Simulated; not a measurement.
## V_N in GaN (F-43m), charge −1

Aim: the structure, spin and electronic states of V_N in GaN (F-43m) with charge −1. The model is a cell of 54 host atoms with 1 N taken out.

Method: plane-wave PAW DFT, r2SCAN; relaxation and single points of a defect supercell at fixed charge in a uniform background.

## Step 1: Starting point

The cell holds 53 atoms: 27 Ga and 26 N. Its edges and angles: a = 9.542 Å, b = 9.542 Å, c = 9.542 Å, α = 60.0°, β = 60.0°, γ = 60.0°. It derives from GaN (space group F-43m). Nearest the centre at fractional (0.417, 0.417, 0.417): Ga28 at 1.95 Å, Ga32 at 1.95 Å, Ga44 at 1.95 Å, Ga27 at 1.95 Å, N45 at 3.18 Å, N33 at 3.18 Å, N29 at 3.18 Å, N16 at 3.18 Å. The cell carries charge −1.

Coordinates:

```xyz
53
Lattice="0.0000 6.7473 6.7473 6.7473 0.0000 6.7473 6.7473 6.7473 0.0000" Properties=species:S:1:pos:R:3 pbc="T T T"
Ga    0.0000    0.0000    0.0000
N     1.1245    1.1245    1.1245
Ga    2.2491    2.2491    0.0000
N     3.3736    3.3736    1.1245
Ga    4.4982    4.4982    0.0000
N     5.6227    5.6227    1.1245
Ga    2.2491    0.0000    2.2491
N     3.3736    1.1245    3.3736
Ga    4.4982    2.2491    2.2491
N     5.6227    3.3736    3.3736
Ga    6.7473    4.4982    2.2491
N     7.8718    5.6227    3.3736
Ga    4.4982    0.0000    4.4982
N     5.6227    1.1245    5.6227
Ga    6.7473    2.2491    4.4982
N     7.8718    3.3736    5.6227
Ga    8.9964    4.4982    4.4982
N    10.1209    5.6227    5.6227
Ga    0.0000    2.2491    2.2491
N     1.1245    3.3736    3.3736
Ga    2.2491    4.4982    2.2491
N     3.3736    5.6227    3.3736
Ga    4.4982    6.7473    2.2491
N     5.6227    7.8718    3.3736
Ga    2.2491    2.2491    4.4982
N     3.3736    3.3736    5.6227
Ga    4.4982    4.4982    4.4982
Ga    6.7473    6.7473    4.4982
N     7.8718    7.8718    5.6227
Ga    4.4982    2.2491    6.7473
N     5.6227    3.3736    7.8718
Ga    6.7473    4.4982    6.7473
N     7.8718    5.6227    7.8718
Ga    8.9964    6.7473    6.7473
N    10.1209    7.8718    7.8718
Ga    0.0000    4.4982    4.4982
N     1.1245    5.6227    5.6227
Ga    2.2491    6.7473    4.4982
N     3.3736    7.8718    5.6227
Ga    4.4982    8.9964    4.4982
N     5.6227   10.1209    5.6227
Ga    2.2491    4.4982    6.7473
N     3.3736    5.6227    7.8718
Ga    4.4982    6.7473    6.7473
N     5.6227    7.8718    7.8718
Ga    6.7473    8.9964    6.7473
N     7.8718   10.1209    7.8718
Ga    4.4982    4.4982    8.9964
N     5.6227    5.6227   10.1209
Ga    6.7473    6.7473    8.9964
N     7.8718    7.8718   10.1209
Ga    8.9964    8.9964    8.9964
N    10.1209   10.1209   10.1209
```

Screening for the image-charge correction: ε∞ = 6.00, ε0 = 10.56, computed on the host (DFPT, PBEsol, on the r2SCAN cell), and a cell off the functional's own equilibrium shifts the ionic part.

The cell's shortest repeat is 9.5 Å.

The run is spin-polarised, with the moment locked to 2 μB.

## Step 2: Relaxing the atoms, r2SCAN

Random displacements of about 0.05 Å break the site symmetry at the start, so that the relaxation can reach a distorted minimum if there is one. Forces are taken on a 2×2×2 shifted mesh. The cell holds 1 electron more than the neutral one, with a uniform background that keeps it neutral on the whole. The moment is locked at 2 μB to get this spin state; other moments, where tried, are runs of their own.

The input, qm1_M2.relax/input.yaml:

```yaml
crystal:
  lattice:
    - [0.0, 6.74729083, 6.74729083]
    - [6.74729083, 0.0, 6.74729083]
    - [6.74729083, 6.74729083, 0.0]
  atoms:
    - { symbol: Ga, position: [0.0, 0.0, 0.0] }
    - { symbol: "N", position: [0.08333333, 0.08333333, 0.08333333] }
    - { symbol: Ga, position: [0.0, 0.0, 0.33333333] }
    - { symbol: "N", position: [0.08333333, 0.08333333, 0.41666667] }
    - { symbol: Ga, position: [0.0, 0.0, 0.66666667] }
    - { symbol: "N", position: [0.08333333, 0.08333333, 0.75] }
    - { symbol: Ga, position: [0.0, 0.33333333, 0.0] }
    - { symbol: "N", position: [0.08333333, 0.41666667, 0.08333333] }
    - { symbol: Ga, position: [0.0, 0.33333333, 0.33333333] }
    - { symbol: "N", position: [0.08333333, 0.41666667, 0.41666667] }
    - { symbol: Ga, position: [0.0, 0.33333333, 0.66666667] }
    - { symbol: "N", position: [0.08333333, 0.41666667, 0.75] }
    - { symbol: Ga, position: [0.0, 0.66666667, 0.0] }
    - { symbol: "N", position: [0.08333333, 0.75, 0.08333333] }
    - { symbol: Ga, position: [0.0, 0.66666667, 0.33333333] }
    - { symbol: "N", position: [0.08333333, 0.75, 0.41666667] }
    - { symbol: Ga, position: [0.0, 0.66666667, 0.66666667] }
    - { symbol: "N", position: [0.08333333, 0.75, 0.75] }
    - { symbol: Ga, position: [0.33333333, 0.0, 0.0] }
    - { symbol: "N", position: [0.41666667, 0.08333333, 0.08333333] }
    - { symbol: Ga, position: [0.33333333, 0.0, 0.33333333] }
    - { symbol: "N", position: [0.41666667, 0.08333333, 0.41666667] }
    - { symbol: Ga, position: [0.33333333, 0.0, 0.66666667] }
    - { symbol: "N", position: [0.41666667, 0.08333333, 0.75] }
    - { symbol: Ga, position: [0.33333333, 0.33333333, 0.0] }
    - { symbol: "N", position: [0.41666667, 0.41666667, 0.08333333] }
    - { symbol: Ga, position: [0.33333333, 0.33333333, 0.33333333] }
    - { symbol: Ga, position: [0.33333333, 0.33333333, 0.66666667] }
    - { symbol: "N", position: [0.41666667, 0.41666667, 0.75] }
    - { symbol: Ga, position: [0.33333333, 0.66666667, 0.0] }
    - { symbol: "N", position: [0.41666667, 0.75, 0.08333333] }
    - { symbol: Ga, position: [0.33333333, 0.66666667, 0.33333333] }
    - { symbol: "N", position: [0.41666667, 0.75, 0.41666667] }
    - { symbol: Ga, position: [0.33333333, 0.66666667, 0.66666667] }
    - { symbol: "N", position: [0.41666667, 0.75, 0.75] }
    - { symbol: Ga, position: [0.66666667, 0.0, 0.0] }
    - { symbol: "N", position: [0.75, 0.08333333, 0.08333333] }
    - { symbol: Ga, position: [0.66666667, 0.0, 0.33333333] }
    - { symbol: "N", position: [0.75, 0.08333333, 0.41666667] }
    - { symbol: Ga, position: [0.66666667, 0.0, 0.66666667] }
    - { symbol: "N", position: [0.75, 0.08333333, 0.75] }
    - { symbol: Ga, position: [0.66666667, 0.33333333, 0.0] }
    - { symbol: "N", position: [0.75, 0.41666667, 0.08333333] }
    - { symbol: Ga, position: [0.66666667, 0.33333333, 0.33333333] }
    - { symbol: "N", position: [0.75, 0.41666667, 0.41666667] }
    - { symbol: Ga, position: [0.66666667, 0.33333333, 0.66666667] }
    - { symbol: "N", position: [0.75, 0.41666667, 0.75] }
    - { symbol: Ga, position: [0.66666667, 0.66666667, 0.0] }
    - { symbol: "N", position: [0.75, 0.75, 0.08333333] }
    - { symbol: Ga, position: [0.66666667, 0.66666667, 0.33333333] }
    - { symbol: "N", position: [0.75, 0.75, 0.41666667] }
    - { symbol: Ga, position: [0.66666667, 0.66666667, 0.66666667] }
    - { symbol: "N", position: [0.75, 0.75, 0.75] }
  host:
    repeats: [3, 3, 3]
    atoms:
      - { symbol: Ga, position: [0.0, 0.0, 0.0] }
      - { symbol: "N", position: [0.25, 0.25, 0.25] }
total_charge: -1
basis:
  ecutwfc: 500
  xc_grid: 2
hamiltonian:
  xc: r2scan
  pseudopotentials: { kind: paw, paw: { folder: soft_1 } }
kpoints:
  mp_grid: { grid: [2, 2, 2], shift: [0.5, 0.5, 0.5] }
magnetization:
  spin_polarized: true
  initial_magnetization: 2
  spin_locking: { lock_magnetization: hard }
scf:
  occupations: { method: fixed }
  max_iter: 60
output:
  forces: true
  charged_corrections:
    epsilon: 6.0
    static_epsilon: 10.56
    defect_position: [0.416667, 0.416667, 0.416667]
relax:
  f_tol: 0.02
  max_steps: 80
  random_displacement: { amplitude: 0.05, seed: 1002 }
checkpoint:
  write: "../qm1_M2.relax.run"
  compress: false
  write_wavefunctions: true
  write_every: 100000
```

The run is started by

```
$ dft run input.yaml --threads 4 --pin off --max-ram 15073MiB --backend cpu --events-out ev --progress --plain --runs-dir out
```

Numbers of over 12 decimals in the logs are rounded to 6 here.

Output:

```text
[... repeated set-up lines and file paths are left out, and long positions are rounded to six places ...]
Warning: This run holds its total moment fixed (magnetization.spin_locking.lock_magnetization: hard) and mixes its density by anderson or broyden (scf.mixing.algorithm, typed or taken by auto). [...]
Engine: dft, x86_64-unknown-linux-gnu
Pseudopotentials: kind: paw
Pseudopotential: Ga, paw, valence charge 13, recommended cutoff 500 eV (meta_gga), soft_1/Ga.paw
Pseudopotential: N, paw, valence charge 5, recommended cutoff 500 eV (meta_gga), soft_1/N.paw
Functional definition: r2SCAN
  parameter k0 = 0.174
  parameter k1 = 0.065
  parameter a1 = 4.9479
  exchange = r2scan_x(k0 = k0, k1 = k1, a1 = a1)
  correlation = r2scan_c
Crystal: 53 atoms, lattice volume = 614.353 Å³
Basis set: ecut = 500 eV, 15593 PW (Γ), exchange–correlation on 144×144×144 points (8 copies of the dense FFT grid, shifted against one another)
Bands: 295, of which v1, the nominal top of the filled ones, is band 241 counted from 1 (240 counted from 0)
Symmetry: 1 space group operations
k-points: 4 of 8 (time reversal used)
Non-local potential: Ga, projectors of the file, l = 0: 2, l = 1: 2, l = 2: 3, l = 3: 1
Non-local potential: N, projectors of the file, l = 0: 2, l = 1: 2, l = 2: 1
PAW form: soft (Blöchl's): semilocal exchange-correlation on the pseudo side does not see the compensation charge
PAW frozen core: Ga, regenerated for the run's functional (the file was generated under x = pbe(κ = 0.804, μ = 0.219515), c = pbe(β = 0.066725))
PAW frozen core: N, regenerated for the run's functional (the file was generated under x = pbe(κ = 0.804, μ = 0.219515), c = pbe(β = 0.066725))
PAW one-centre angular grid: Ga, 590 points (default); XC on 160 Gauss nodes
PAW one-centre angular grid: N, 302 points (default); XC on 160 Gauss nodes
Initial density: superposition of atomic densities (chi_scale 0.1, normalization cell, long waves kept (reshape's long-wave potential 0.23 eV rms))
Starting moments: Σ|m| = 2 μB on 53 of 53 sites
Initial wavefunctions: pseudopotential atomic-orbital guess
Functional: x = r2scan, c = r2scan; τ floored in thin density (d = 2e-4 eV/Å³)
SCF iter   1: F=—  HF=-112369.335604 eV  |F-HF|=—  |Δ(HF+E_count)|=         —  Δρ=5.54e-2 (↑5.09e-2 ↓5.54e-2)  dr2=5.96e1  dr2_τ=1.84e0  dr2_m=1.68e-1  M=2.000 μB ∫|m|=2.043 μB  β_m=1.20  ethr=3.10e-3  ⟨swp⟩=4.0  Hψ=6260  notcnv=0  defer=397
preconditioner: auto → Resta (q_TF=auto, 2.620 Å⁻¹)  ε∞=4.5  [insulator: Δε(μ)=0.037 eV  Ē_g=17.616 eV  n_scr=168 (ndim 8)  ℏωp=32.9 eV  f_vac=0.000  ε∞_Penn≈4.5]
spin=Collinear: Resta preconditioning applied to the charge; magnetization (m = ρ↑ − ρ↓) channel mixes plain (no charge-response kernel on spin).
SCF iter   2: F=—  HF=-112360.709344 eV  |F-HF|=—  |Δ(HF+E_count)|=    8.63e0  Δρ=3.43e-2 (↑3.43e-2 ↓3.34e-2)  dr2=2.15e1  dr2_τ=8.89e-2  dr2_m=4.49e-3  M=2.000 μB ∫|m|=2.156 μB  β_m=1.20  ethr=3.10e-3  ⟨swp⟩=2.0  Hψ=3856  notcnv=0  defer=393  κ⁻¹=1.0e0(r=1)
SCF iter   3: F=—  HF=-112359.440480 eV  |F-HF|=—  |Δ(HF+E_count)|=    1.27e0  Δρ=1.70e-2 (↑1.58e-2 ↓1.70e-2)  dr2=3.83e0  dr2_τ=2.04e-2  dr2_m=6.02e-3  M=2.000 μB ∫|m|=2.176 μB  β_m=1.20  ethr=3.10e-3  ⟨swp⟩=2.0  Hψ=3715  notcnv=0  defer=399  κ⁻¹=8.6e-2(r=2)
SCF iter   4: F=—  HF=-112359.573322 eV  |F-HF|=—  |Δ(HF+E_count)|=   1.33e-1  Δρ=9.19e-3 (↑9.19e-3 ↓8.80e-3)  dr2=1.14e0  dr2_τ=1.05e-2  dr2_m=1.54e-3  M=2.000 μB ∫|m|=2.157 μB  β_m=1.20  ethr=7.94e-4  ⟨swp⟩=2.0  Hψ=2072  notcnv=0  defer=413  κ⁻¹=1.3e-2(r=3)
SCF iter   5: F=—  HF=-112359.534986 eV  |F-HF|=—  |Δ(HF+E_count)|=   3.83e-2  Δρ=2.18e-3 (↑2.18e-3 ↓1.67e-3)  dr2=6.09e-2  dr2_τ=4.07e-4  dr2_m=1.61e-3  M=2.000 μB ∫|m|=2.147 μB  β_m=1.20  ethr=2.37e-4  ⟨swp⟩=2.0  Hψ=2794  notcnv=0  defer=412  κ⁻¹=9.9e-4(r=4)
SCF iter   6: F=—  HF=-112359.556730 eV  |F-HF|=—  |Δ(HF+E_count)|=   2.17e-2  Δρ=1.61e-3 (↑1.45e-3 ↓1.61e-3)  dr2=3.15e-2  dr2_τ=1.85e-4  dr2_m=1.23e-4  M=2.000 μB ∫|m|=2.156 μB  β_m=1.20  ethr=1.26e-5  ⟨swp⟩=2.1  Hψ=2139  notcnv=0  defer=416  κ⁻¹=2.4e-4(r=5)
SCF iter   7: F=—  HF=-112359.579781 eV  |F-HF|=—  |Δ(HF+E_count)|=   2.31e-2  Δρ=5.00e-4 (↑4.87e-4 ↓5.00e-4)  dr2=2.84e-3  dr2_τ=1.30e-5  dr2_m=8.56e-5  M=2.000 μB ∫|m|=2.162 μB  β_m=1.20  ethr=6.54e-6  ⟨swp⟩=2.8  Hψ=3907  notcnv=0  defer=416  κ⁻¹=1.8e-5(r=6)
SCF iter   8: F=—  HF=-112359.580525 eV  |F-HF|=—  |Δ(HF+E_count)|=   7.44e-4  Δρ=2.42e-4 (↑2.42e-4 ↓2.33e-4)  dr2=8.85e-4  dr2_τ=3.81e-6  dr2_m=6.46e-6  M=2.000 μB ∫|m|=2.155 μB  β_m=1.20  ethr=5.90e-7  ⟨swp⟩=2.0  Hψ=3387  notcnv=0  defer=416  κ⁻¹=9.7e-6(r=7)
SCF iter   9: F=—  HF=-112359.580535 eV  |F-HF|=—  |Δ(HF+E_count)|=   9.22e-6  Δρ=8.62e-5 (↑7.92e-5 ↓8.62e-5)  dr2=1.43e-4  dr2_τ=8.63e-7  dr2_m=2.59e-6  M=2.000 μB ∫|m|=2.154 μB  β_m=1.20  ethr=1.84e-7  ⟨swp⟩=2.0  Hψ=2752  notcnv=0  defer=416  κ⁻¹=3.8e-6(r=8)
SCF iter  10: F=—  HF=-112359.580618 eV  |F-HF|=—  |Δ(HF+E_count)|=   8.38e-5  Δρ=4.02e-5 (↑3.82e-5 ↓4.02e-5)  dr2=2.16e-5  dr2_τ=1.78e-7  dr2_m=5.80e-7  M=2.000 μB ∫|m|=2.155 μB  β_m=1.20  ethr=2.97e-8  ⟨swp⟩=2.4  Hψ=3941  notcnv=0  defer=416  κ⁻¹=1.9e-6(r=8)
[...]
relax step   8: F+E_penalty+E_count = -112360.99260272 eV  Δ(F+E_penalty+E_count) = -4.341e-4 eV  max|allowed force component| = 1.466e-2 eV/Å  Δτ_max = 0.0041 Å  (9 SCF iters, accepted)
NSCF: frozen V_eff on 4 k-points
the band table was solved once a step of the walk had ended and its energy, with any forces and stress, was formed, with the checks that follow a solve (9084 applications of the Hamiltonian). They found nothing against the state; [...]
iter 1 solved again at ethr=2.08e-12 eV; its pass at ethr=3.10e-3 eV (dr2=1.00e-8 eV) is discarded
SCF iter   1: F=—  HF=-112360.992603 eV  |F-HF|=—  |Δ(HF+E_count)|=         —  Δρ=8.14e-7 (↑8.14e-7 ↓6.95e-7)  dr2=1.00e-8  dr2_τ=5.18e-11  dr2_m=2.76e-10  M=2.000 μB ∫|m|=2.186 μB  β_m=1.20  ethr=2.08e-12  ⟨swp⟩=2.0  Hψ=7844  notcnv=0
SCF iter   2: F=-112360.992603 eV  HF=-112360.992603 eV  |F-HF|=8.67e-9  |Δ(HF+E_count)|=   9.78e-9  Δρ=5.96e-7 (↑5.96e-7 ↓5.22e-7)  dr2=6.58e-9  dr2_τ=2.57e-11  dr2_m=3.31e-11  M=2.000 μB ∫|m|=2.186 μB  ethr=2.08e-12  ⟨swp⟩=3.0  Hψ=4487  notcnv=0
SCF 9 converged in 2 iterations: F = -112360.992603 eV  dr2 = 6.58e-9
NSCF: frozen V_eff on 4 k-points
the band table was solved once a step of the walk had ended and its energy, with any forces and stress, was formed, with the checks that follow a solve (7065 applications of the Hamiltonian). They found nothing against the state; [...]
SCF converged after 2 iterations
Stability not checked: this state was not tested for a lower state beside it, because the mixer in use, unlike msr1, does not test its closes by its own steps (another_mixer; see scf.mixing.algorithm and scf.lower_state_search)
Magnetization: 2.0000 μB (242.0000 up, 240.0000 down)
Absolute magnetization: 2.1412 μB (∫|ρ↑−ρ↓|, with the PAW one-centre terms)
Spin contamination: 0.0088 ħ² per cell (⟨S²⟩ above its minimum at these occupations)
Per-site moments (μB) at R_I (Å): [(0.000354047, 0.802996), (0.00409749, 0.803029), (0.00553418, 0.800992), [... 50 left out ...]
Free energy (F): -112360.992603 eV
Harris-Foulkes:  -112360.992603 eV  (|F-HF|=8.67e-9)
Internal energy: -112360.992603 eV  (E = F + TS)
E sigma→0 (E₀):  -112360.992603 eV
Fermi energy:    12.161203 (↑ 12.182817, ↓ 9.162420) eV
--- Per-component energies (eV) ---
  E_band       = -473.787896
  E_kinetic    = 6373.807313
  E_local      = -38146.426836  (includes V_loc(G=0)·N_el)
  E_nonlocal   = -1473.386630
  E_hartree    = 24221.135074
  E_xc         = -3078.535213
  E_vxc        = -3711.719791  (∫ρ·V_xc dr)
  E_paw        = -57674.837787  (= ΣΔE_a)
  E_vpaw       = -12161.273691  (= ΣTr[D̂ρ^β])
  E_aug_tail   = 0.000501  (compensation charges beyond the density's cutoff)
  E_vtau       = 202.941255  (kinetic-family band-sum trace: ∫τ·v_τ [+ j·A + Jᵃ·Aᵃ] dr)
  E_ewald      = -42564.347576
  E_core_change = -18.401449  (= ΣΔE_core)
  E_smearing   = -0.000000  (= −TS)
  E_closure    = 0.000000  (closes the sum)
  E_deformation_potential = -17.908524  (in the stress; not in F)
  Σ components = -112360.992603   (vs F -112360.992603, Δ=0.00e0)
--- Forces (eV/Å), atoms counted from 1 ---
  atom   1  Ga     0.00209520     0.00365297     0.00211845
  atom   2  N     -0.00110460    -0.00110745     0.00149206
  [... 9 atoms left out ...]
  atom  12  N     -0.00470083    -0.00308516     0.00502972
  [... 3 atoms left out ...]
  atom  16  N     -0.00000983    -0.00415013     0.00248925
  [... 10 atoms left out ...]
  atom  27  Ga    -0.00274655     0.00078540    -0.00818344
  atom  28  Ga    -0.00068230     0.00073715     0.00551782
  atom  29  N      0.00435612     0.00118700    -0.00383060
  [... 2 atoms left out ...]
  atom  32  Ga     0.01367161     0.01464013     0.01125735
  atom  33  N     -0.00326649    -0.01092218    -0.00128882
  [... 5 atoms left out ...]
  atom  39  N     -0.00649744     0.00189390    -0.00043744
  [... 4 atoms left out ...]
  atom  44  Ga     0.00436828     0.00101472    -0.00190393
  atom  45  N     -0.00554857    -0.00121759     0.00778340
  [... 8 atoms left out ...]
  max |Σ_I F_I| component: 3.07e-3 eV/Å
--- Charged-cell corrections in eV (Makov–Payne, q = -1.000 e, ε = 10.560) ---
  F (periodic)     = -112360.992603  (uncorrected; the corrections below are reported, never added to it)
  E_corr1          = +0.231646  (monopole, q²α_M/2εL)
  F Makov-Payne    = -112360.760957  (F + E_corr1; no measured alignment; for a localised charge, not one spread in a band: unchecked)
  no potential alignment in this run, which stands beside a crystal: run the host's input off dft write-host-input, and read the two finished runs by dft place-levels (neither reads a slab, a wire or a sheet, whose cell leaves a vacuum)
--- Band table (eV; the first three rows and the last of 8) ---
  k-point 0 ↑: bands = ["-7.3652", "-6.8993", "-6.7167", "-6.7129", [... 287 left out ...] "18.8068", "19.1124", "19.1591", "19.2445"]
  k-point 1 ↑: bands = ["-7.1852", "-7.0238", "-6.8831", "-6.7786", [... 287 left out ...] "18.7223", "18.8151", "18.8666", "18.9612"]
  [... further k-points left out ...]
--- Relaxed structure (8 steps of the walk, 7 accepted, 0 SCFs on fresh bases) ---
  F+E_penalty+E_count = -112360.99260272 eV   max|allowed force component| = 1.466e-2 eV/Å
  atoms:
    - { symbol: Ga, position: [0.000205, -0.000325, -0.000491] }
    - { symbol: N, position: [0.083193, 0.083667, 0.082478] }
    [... 9 atoms left out ...]
    - { symbol: N, position: [0.091514, 0.414573, 0.745781] }
    [... 3 atoms left out ...]
    - { symbol: N, position: [0.082965, 0.750746, 0.416292] }
    [... 10 atoms left out ...]
    - { symbol: Ga, position: [0.335578, 0.340309, 0.335821] }
    - { symbol: Ga, position: [0.351309, 0.334823, 0.646335] }
    - { symbol: N, position: [0.418495, 0.417110, 0.750670] }
    [... 2 atoms left out ...]
    - { symbol: Ga, position: [0.337628, 0.652506, 0.336112] }
    - { symbol: N, position: [0.416501, 0.750679, 0.415848] }
    [... 5 atoms left out ...]
    - { symbol: N, position: [0.750588, 0.081255, 0.417460] }
    [... 4 atoms left out ...]
    - { symbol: Ga, position: [0.647205, 0.335629, 0.350599] }
    - { symbol: N, position: [0.751587, 0.417293, 0.417994] }
    [... 8 atoms left out ...]
```

Elapsed: 13 min, on 4 threads of Intel Xeon 6975P-C (Granite Rapids), shared host; peak memory 6.1 GiB; 44 min of CPU time.

The steps of the relaxation:

| step | energy less that of the first step (eV) | largest force component (eV/Å) |
| --- | --- | --- |
| 1 | 0.0000 | 1.5798 |
| 2 | -1.0262 | 0.8327 |
| 3 | -1.2845 | 0.6734 |
| 4 | -1.3559 | 0.4397 |
| 5 | -1.2396 | 0.6712 |
| 6 | -1.4081 | 0.0853 |
| 7 | -1.4115 | 0.0255 |
| 8 | -1.4119 | 0.0147 |

Relaxation step 5 was tried and not accepted.

The atoms that moved most (Å, from the sites as typed, ahead of the random displacement, the mean shift of all atoms taken out):

```csv
atom,dx,dy,dz,length
Ga28,-0.124,-0.020,0.130,0.181
Ga44,0.135,-0.019,-0.117,0.180
Ga32,-0.073,0.043,-0.068,0.109
Ga27,0.067,0.028,0.061,0.095
N43,0.040,0.023,-0.039,0.060
N12,-0.039,0.023,0.040,0.060
N10,0.000,-0.023,-0.018,0.029
N47,0.009,0.026,0.007,0.028
```

The largest force component ends at 0.0147 eV/Å, within the tolerance of 0.02 eV/Å. The energy fell by 1.41 eV, counted from the randomly displaced start.

Neighbours of the ideal centre at the end:

```csv
atom,distance (Å)
Ga28,1.792
Ga44,1.798
Ga32,1.838
Ga27,1.857
N12,3.122
N43,3.128
N33,3.182
N16,3.186
N22,3.192
N24,3.193
N31,3.193
N39,3.193
N29,3.198
N26,3.204
N45,3.205
N10,3.206
```

(Continued in part 2 of 2.)

[Logs are printed without paths, hosts, clocks, repeated set-up lines and the standing remarks that a program may print on its own settings, such as how far it seeks lower states.]

[Hosts, paths, dates, database ids (printed as entryN), source tags and the programs' standing remarks are cut or masked in the printed files.]

[A defect's name tells the site on which it was built; relaxed atoms can leave that site.]

[For some hosts the program warned that the k-mesh of the response run may be too coarse for force constants and the static dielectric constant; such warnings are not shown here.]
